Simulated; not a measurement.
# Preparing Cs2S (Pnma) as a host crystal

Aim: the runs on the perfect crystal Cs2S (Pnma) that a defect calculation needs first.

Main program and level: unnamed code; plane-wave PAW DFT, LDA; single point of the host's primitive cell on a dense mesh, in the first sound run; inputs show where later runs differ.

This is a report of a sequence of runs, with most program output left out.

### 1. The starting structure

The structure is orthorhombic, space group Pnma (No. 62). The conventional cell has a = 8.243 Å, b = 5.186 Å, c = 10.108 Å, α = 90.00°, β = 90.00°, γ = 90.00°. Nearest to Cs lie 5 S at 3.39 to 3.86 Å and 2 Cs at 3.87 Å. Nearest to Cs lie 4 S at 3.28 to 3.36 Å. Nearest to S lie 9 Cs at 3.28 to 3.86 Å. Farther neighbours and most contacts between anions are not listed.

### 2. Primitive cell on a dense mesh

A dense mesh gives the host's converged energy, against which the supercell's sampling is tested.

dense/input.yaml

```yaml
crystal:
  lattice:
    - [8.2428209635, 0.0, 0.0]
    - [0.0, 5.1862888745, 0.0]
    - [0.0, 0.0, 10.1080325868]
  atoms:
    - { symbol: Cs, position: [0.4705477464, 0.75, 0.3248253601] }
    - { symbol: Cs, position: [0.5294522536, 0.25, 0.6751746399] }
    - { symbol: Cs, position: [0.9705477464, 0.75, 0.1751746399] }
    - { symbol: Cs, position: [0.0294522536, 0.25, 0.8248253601] }
    - { symbol: Cs, position: [0.3536154438, 0.75, 0.9276789093] }
    - { symbol: Cs, position: [0.6463845562, 0.25, 0.0723210907] }
    - { symbol: Cs, position: [0.8536154438, 0.75, 0.5723210907] }
    - { symbol: Cs, position: [0.1463845562, 0.25, 0.4276789093] }
    - { symbol: S, position: [0.2578892933, 0.75, 0.6123920438] }
    - { symbol: S, position: [0.7421107067, 0.25, 0.3876079562] }
    - { symbol: S, position: [0.7578892933, 0.75, 0.8876079562] }
    - { symbol: S, position: [0.2421107067, 0.25, 0.1123920438] }
basis:
  ecutwfc: 420
  xc_grid: 2
hamiltonian:
  xc: lda
kpoints:
  mp_grid: { grid: [4, 6, 3] }
scf:
  occupations: { method: fermi_dirac, width: 0.01 }
  max_iter: 80
```

Started as:

```sh
$ dft run input.yaml --threads 4 --pin off --max-ram 15073MiB --backend cpu --events-out ev --progress --plain --runs-dir out
```

Run time: 7.8 s. Hardware: 4 threads of Arm Neoverse V1, shared host; peak memory 1.2 GiB.

### 3. Self-consistent run

This step: plane-wave PAW DFT, LDA; single point of the defect-free supercell, a test of its k-points.

System of this step: Cs2S (Pnma). The cell holds 96 atoms: 64 Cs and 32 S. Cell: a = 16.486 Å, b = 13.249 Å, c = 20.216 Å, α = 90.0°, β = 90.0°, γ = 51.5°.

pristine.sampling/input.yaml

```yaml
crystal:
  lattice:
    - [16.485641927, 0.0, 0.0]
    - [8.2428209635, 10.3725777489, 0.0]
    - [0.0, 0.0, 20.2160651735]
  atoms:
    - { symbol: Cs, position: [0.0477738732, 0.375, 0.16241268] }
    - { symbol: Cs, position: [0.2977738732, 0.875, 0.16241268] }
    - { symbol: Cs, position: [0.2022261268, 0.125, 0.33758732] }
    - { symbol: Cs, position: [0.4522261268, 0.625, 0.33758732] }
    - { symbol: Cs, position: [0.0477738732, 0.875, 0.08758732] }
    - { symbol: Cs, position: [0.2977738732, 0.375, 0.08758732] }
    - { symbol: Cs, position: [0.2022261268, 0.625, 0.41241268] }
    - { symbol: Cs, position: [0.4522261268, 0.125, 0.41241268] }
    - { symbol: Cs, position: [0.2393077219, 0.875, 0.4638394546] }
    - { symbol: Cs, position: [0.4893077219, 0.375, 0.4638394546] }
    - { symbol: Cs, position: [0.0106922781, 0.625, 0.0361605453] }
    - { symbol: Cs, position: [0.2606922781, 0.125, 0.0361605453] }
    - { symbol: Cs, position: [0.2393077219, 0.375, 0.2861605454] }
    - { symbol: Cs, position: [0.4893077219, 0.875, 0.2861605454] }
    - { symbol: Cs, position: [0.0106922781, 0.125, 0.2138394546] }
    - { symbol: Cs, position: [0.2606922781, 0.625, 0.2138394546] }
    - { symbol: S, position: [0.1914446466, 0.875, 0.3061960219] }
    - { symbol: S, position: [0.4414446466, 0.375, 0.3061960219] }
    - { symbol: S, position: [0.0585553534, 0.625, 0.1938039781] }
    - { symbol: S, position: [0.3085553534, 0.125, 0.1938039781] }
    - { symbol: S, position: [0.1914446466, 0.375, 0.4438039781] }
    - { symbol: S, position: [0.4414446466, 0.875, 0.4438039781] }
    - { symbol: S, position: [0.0585553534, 0.125, 0.0561960219] }
    - { symbol: S, position: [0.3085553534, 0.625, 0.0561960219] }
    - { symbol: Cs, position: [0.0477738732, 0.375, 0.66241268] }
    - { symbol: Cs, position: [0.2977738732, 0.875, 0.66241268] }
    - { symbol: Cs, position: [0.2022261268, 0.125, 0.83758732] }
    - { symbol: Cs, position: [0.4522261268, 0.625, 0.83758732] }
    - { symbol: Cs, position: [0.0477738732, 0.875, 0.58758732] }
    - { symbol: Cs, position: [0.2977738732, 0.375, 0.58758732] }
[... 60 atom lines left out ...]
    - { symbol: S, position: [0.5585553533, 0.625, 0.6938039781] }
    - { symbol: S, position: [0.8085553534, 0.125, 0.6938039781] }
    - { symbol: S, position: [0.6914446466, 0.375, 0.9438039781] }
    - { symbol: S, position: [0.9414446466, 0.875, 0.9438039781] }
    - { symbol: S, position: [0.5585553533, 0.125, 0.5561960219] }
    - { symbol: S, position: [0.8085553534, 0.625, 0.5561960219] }
basis:
  ecutwfc: 420
  xc_grid: 2
hamiltonian:
  xc: lda
kpoints:
  mp_grid: { grid: [1, 1, 1] }
scf:
  occupations: { method: fermi_dirac, width: 0.01 }
  max_iter: 80
```

The job ended after 42 s (4 threads; peak memory 4.1 GiB; 2.7 min of CPU time).

Numbers from this step:

```yaml
energy_over_dense_mesh: 0.006000 eV/atom
```

### 4. Defect free supercell relaxed from its symmetric sites

This cell, the one that will hold the defects, is built from the relaxed host. Its coarser k-points can move the atoms a little, so it is relaxed from the symmetric sites, as the reference for the test of stability.

This step: plane-wave PAW DFT, LDA; relaxation of the defect-free supercell from its symmetric sites.

pristine.symmetric/input.yaml, as its differences from pristine.sampling/input.yaml of step 3:

```diff
@@ -53 +53,12 @@
   max_iter: 80
+output:
+  forces: true
+relax:
+  f_tol: 0.01
+  max_steps: 60
+  escape_saddle: false
+checkpoint:
+  write: "../pristine.symmetric.run"
+  compress: false
+  write_wavefunctions: false
+  write_every: 100000
```

It took 1.9 min on 4 threads; peak memory 4.1 GiB; 7.4 min of CPU time.

Step by step:

| step | energy less that of the first step (eV) | largest force component (eV/Å) |
| --- | --- | --- |
| 1 | 0.0000 | 0.0233 |
| 2 | -0.0144 | 0.0113 |
| 3 | -0.0178 | 0.0027 |

The run keeps the 64 symmetry operations that it works with, so distortions that break them were not tested.

The atoms that moved most (Å):

| atom | dx | dy | dz | length |
| --- | --- | --- | --- | --- |
| S94 | -0.011 | 0.000 | 0.020 | 0.023 |
| S89 | -0.011 | 0.000 | -0.020 | 0.023 |
| S90 | -0.011 | 0.000 | -0.020 | 0.023 |
| S46 | -0.011 | 0.000 | 0.020 | 0.023 |
| S93 | -0.011 | 0.000 | 0.020 | 0.023 |
| S45 | -0.011 | 0.000 | 0.020 | 0.023 |
| S70 | -0.011 | 0.000 | 0.020 | 0.023 |
| S41 | -0.011 | 0.000 | -0.020 | 0.023 |

From the first step to the last the energy fell by 0.018 eV, and the largest move was 0.023 Å (S94 and 63 other atoms alike).

### 5. Defect free supercell relaxed from displaced atoms

This step: plane-wave PAW DFT, LDA; relaxation of the defect-free supercell from random displacements, a test of the host's stability.

pristine.rattled/input.yaml, as its differences from pristine.symmetric/input.yaml of step 4:

```diff
@@ -57,6 +57,6 @@
   f_tol: 0.01
-  max_steps: 60
-  escape_saddle: false
+  max_steps: 120
+  random_displacement: { amplitude: 0.08, seed: 57 }
 checkpoint:
-  write: "../pristine.symmetric.run"
+  write: "../pristine.rattled.run"
   compress: false
```

Elapsed: 2.3 min, on 4 threads; peak memory 4.2 GiB.

Step by step:

| step | energy less that of the first step (eV) | largest force component (eV/Å) |
| --- | --- | --- |
| 1 | 0.0000 | 0.3332 |
| 2 | -0.6614 | 0.1036 |
| 3 | -0.7480 | 0.0082 |
| 4 | -0.7480 | 0.0082 |

The atoms that moved most (Å, from the sites as typed, ahead of the random displacement, the mean shift of all atoms taken out):

| atom | dx | dy | dz | length |
| --- | --- | --- | --- | --- |
| S89 | -0.004 | -0.002 | -0.031 | 0.031 |
| S20 | 0.015 | -0.001 | 0.026 | 0.031 |
| S94 | -0.016 | 0.008 | 0.024 | 0.030 |
| Cs13 | -0.003 | 0.001 | 0.030 | 0.030 |
| S21 | -0.010 | -0.002 | 0.028 | 0.030 |
| S45 | -0.004 | 0.005 | 0.029 | 0.030 |
| S70 | -0.014 | -0.003 | 0.026 | 0.030 |
| Cs81 | -0.013 | 0.004 | -0.027 | 0.030 |

The relaxation ends 7.8 meV an atom lower than the displaced start, with a largest force component of 0.0082 eV/Å.

### 6. Summary of results

```yaml
supercell_relaxed_in_its_symmetry_less_the_displaced_and_relaxed_one: -0.001 eV
energy_an_atom_at_the_zone_centre_alone_less_that_on_the_dense_mesh: 0.006 eV
```

Step 5: The energy fell by 0.748 eV from the randomly displaced start; against the sites as typed, S89 ends farthest off, by 0.03 Å, once the mean shift is taken out. The displaced cell ends within 0.01 eV of the symmetric one relaxed in its symmetry, so no lower structure shows in this supercell. All at zero temperature.

[Logs are printed without paths, hosts, clocks, repeated set-up lines and the standing remarks that a program may print on its own settings, such as how far it seeks lower states.]

[Hosts, paths, dates, database ids (printed as entryN), source tags and the programs' standing remarks are cut or masked in the printed files.]

[Runs of the host that timed out are not shown.]

[For some hosts the program warned that the k-mesh of the response run may be too coarse for force constants and the static dielectric constant; such warnings are not always shown.]

[The program warned that the k-mesh of a response run behind this text may be too coarse: force constants, and the static dielectric constant and all else formed from them, are not shown converged.]
